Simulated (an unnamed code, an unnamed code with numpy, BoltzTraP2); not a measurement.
# CdS (Greenockite): gap and masses at several levels of theory, part 2 of 2

Aim: how much do the gap and the masses of CdS (Greenockite) depend on the level of theory, and what does each level cost?

unnamed code; DFT PBEsol, scalar-relativistic, plane waves, PAW (the session's first sound run).

So far, gap on the ground-state mesh (eV): step 2 (the cell as tabulated, PBEsol) 1.06; step 7 (effective masses, PBE) 1.20; step 8 (self-consistent run, r2SCAN) 1.66; step 9 (curvature at the band edges, r2SCAN) 1.66; step 10 (ground state, PBEsol with spin–orbit coupling, PBEsol spin-orbit) 1.05.

The database entry behind the starting cell differs from later determinations by our own check (about 0.35 % long), so it need not match the best structure at ambient conditions.

## Step 11: Effective masses, PBEsol with spin–orbit coupling (continued)

Principal masses from central differences at 0.008 and 0.03 1/Å; none where several bands meet, where no mass tensor could be fitted or where the gap at the point is too small for a parabola; none for the valence maximum, since another band lies close below it and the curvature changes within a few kT or between the two step lengths. Band extrema:

```
      band  point  k1  k2  k3  valleys in the zone  degeneracy  E - E_VBM (eV)  direct gap there (eV)  m1 (m_e)  m2 (m_e)  m3 (m_e)  DOS mass of one valley (m_e)  conductivity mass (m_e)  non-parabolicity (1/eV)
conduction      Γ   0   0   0                    1           2           1.046                  1.046     0.111     0.119     0.119                         0.116                    0.116                     0.89
   valence      Γ   0   0   0                    1           2               0                  1.046         -         -         -                             -                        -                        -
```

The gap goes from 1.06 eV at the first level to 1.05 eV, with spin–orbit coupling as the only change.

## Step 12: Ground state, r2SCAN with spin–orbit coupling

The same cell under r2SCAN with spin–orbit coupling, with the cutoff that its files recommend.

This step: DFT r2SCAN, spin-orbit coupling, plane waves, PAW (unnamed code).

input.yaml reads:

```yaml
crystal:
  lattice:
    - [4.1499997542, 0.0, 0.0]
    - [-2.0749998771, 3.5940052129, 0.0]
    - [0.0, 0.0, 6.737]
  atoms:
    - { symbol: Cd, position: [0.3333333333, 0.6666666667, -0.0010371556] }
    - { symbol: Cd, position: [0.6666666667, 0.3333333333, 0.4989628444] }
    - { symbol: S, position: [0.3333333333, 0.6666666667, 0.3760371556] }
    - { symbol: S, position: [0.6666666667, 0.3333333333, 0.8760371556] }
kpoints:
  mp_grid: { grid: [9, 9, 4] }
hamiltonian:
  xc: r2scan
  pseudopotentials: { kind: paw_fr }
scf:
  occupations: { method: gaussian, width: 0.01 }
output:
  forces: true
  stress: true
  eigenvalues: true
  populations: true
magnetization:
  noncollinear: true
  spin_orbit: true
```

Run with:

```console
$ dft run input.yaml --threads 4 --pin off --max-ram 9216MiB --backend cpu --events-out ev --progress --plain --runs-dir out
```

Wall time 34 s (4 threads of Intel Xeon Platinum 8259CL at 2.50GHz (Skylake/Cascade Lake), shared host); peak memory 1.3 GiB.

This step gave:

| Property | Result |
| --- | --- |
| free energy | -18334.4869 eV |
| pressure | 0.6268 GPa |
| energy per atom | -4583.6217 eV |
| gap on the ground-state mesh | 1.648 eV |
| direct gap on the ground-state mesh | 1.648 eV |

Against step 10 (now r2SCAN spin-orbit and cutoff 500 eV), the gap on the ground-state mesh goes from 1.05 to 1.65 eV. The first move goes the expected way: in the generalised Kohn-Sham scheme the meta-GGA's τ-dependent potential widens gaps.

## Step 13: Effective masses, r2SCAN with spin–orbit coupling

The geometry of step 11 again, with the functional and the cutoff changed.

input.yaml, the sections that differ from step 12:

```yaml
scf:
  occupations: { method: gaussian, width: 0.01 }
  n_extra_bands: 20
output:
  eigenvalues: true
  eigenstates:
    kpoints:
      - [0.0, 0.0, 0.0]
      - [0.005283944, -0.002641972, 0.0]
      - [0.0, 0.00457603, 0.0]
      - [0.0, 0.0, 0.008577815]
      - [0.003736312, 0.001367585, 0.0]
      - [0.003736312, -0.005103898, 0.0]
      - [0.003736312, -0.001868156, 0.006065431]
      - [0.003736312, -0.001868156, -0.006065431]
      [... 98 more points cut here ...]
checkpoint:
  read: start.run
  write: ck
  compress: false
  write_wavefunctions: false
  write_every: 100000
# crystal, kpoints, hamiltonian, magnetization: as in step 12
```

Elapsed: 82 s, on 4 threads; peak memory 1.5 GiB.

This step gave:

```yaml
gap: 1.649 eV
valence_splittings: 0.0132, 0.0627 eV below the top, at the valence-band maximum
least_direct_gap_at_the_extrema: 1.649 eV
```

Principal masses from central differences at 0.008 and 0.03 1/Å; none where several bands meet, where no mass tensor could be fitted or where the gap at the point is too small for a parabola; none for the valence maximum, since another band lies close below it and the curvature changes within a few kT or between the two step lengths. Band extrema:

```
      band  point  k1  k2  k3  valleys in the zone  degeneracy  E - E_VBM (eV)  direct gap there (eV)  m1 (m_e)  m2 (m_e)  m3 (m_e)  DOS mass of one valley (m_e)  conductivity mass (m_e)  non-parabolicity (1/eV)
conduction      Γ   0   0   0                    1           2           1.649                  1.649      0.15     0.162     0.162                         0.158                    0.158                        -
   valence      Γ   0   0   0                    1           2               0                  1.649         -         -         -                             -                        -                        -
```

The gap goes from 1.06 eV at the first level to 1.65 eV.

## Step 14: The levels side by side

This step: a comparison of the levels above (unnamed code with numpy post-processing).

Conductivity masses. Electrons: from the curvature at the edge. Holes: thermal values at 300 K, over all valleys and branches. CPU times add up the ground-state, band and mass runs of each level on shared hosts; where the first level's ground state is a relaxation, they do not compare like with like.

```
                           level  gap (eV)  VBM  CBM  electron conductivity mass (mₑ)  hole conductivity mass (mₑ)  CPU (s)
                     PBEsol, PAW     1.060    Γ    Γ                            0.116                         1.26      124
                        LDA, PAW     0.916    Γ    Γ                            0.103                         1.25       89
                        PBE, PAW     1.200    Γ    Γ                            0.129                         1.29       92
                     r2SCAN, PAW     1.661    Γ    Γ                            0.158                         1.28      134
PBEsol, spin-orbit coupling, PAW     1.046    Γ    Γ                            0.116                         1.29      433
r2SCAN, spin-orbit coupling, PAW     1.649    Γ    Γ                            0.158                         1.29      787
```

## Step 15: Outcome

| Quantity | Value |
| --- | --- |
| PBEsol, PAW | gap 1.06 eV, Γ to Γ, electron conductivity mass 0.116 mₑ |
| LDA, PAW | gap 0.92 eV, Γ to Γ, electron conductivity mass 0.103 mₑ |
| PBE, PAW | gap 1.20 eV, Γ to Γ, electron conductivity mass 0.129 mₑ |
| r2SCAN, PAW | gap 1.66 eV, Γ to Γ, electron conductivity mass 0.158 mₑ |
| PBEsol, spin-orbit coupling, PAW | gap 1.05 eV, Γ to Γ, electron conductivity mass 0.116 mₑ |
| r2SCAN, spin-orbit coupling, PAW | gap 1.65 eV, Γ to Γ, electron conductivity mass 0.158 mₑ |

**Reading.** The electron mass follows the gap, from 0.10 to 0.16 mₑ, so it needs a level that gets the gap right. At the common cell the levels leave pressures from -3.1 to 2.1 GPa; each relaxed on its own would give another gap. Spin–orbit coupling changes the gap by -0.01 eV. The widest gap comes from a level without spin–orbit coupling, which acts on the edges that have heavy-atom p or d character. Every level here is semilocal, and such functionals tend to give gaps that are too small, so their spread is no measure of the error. All levels share one cell, so the differences come from the level of theory, with the cutoffs and files that go with it.

[Launcher and loader lines and one remark on files are left out of these logs.]

[Logs are printed without paths, hosts, clocks, repeated set-up lines and the standing remarks that a program may print on its own settings, such as how far it seeks lower states.]

[Hosts, paths, dates, database ids (printed as entryN), source tags and the programs' standing remarks are cut or masked in the printed files.]
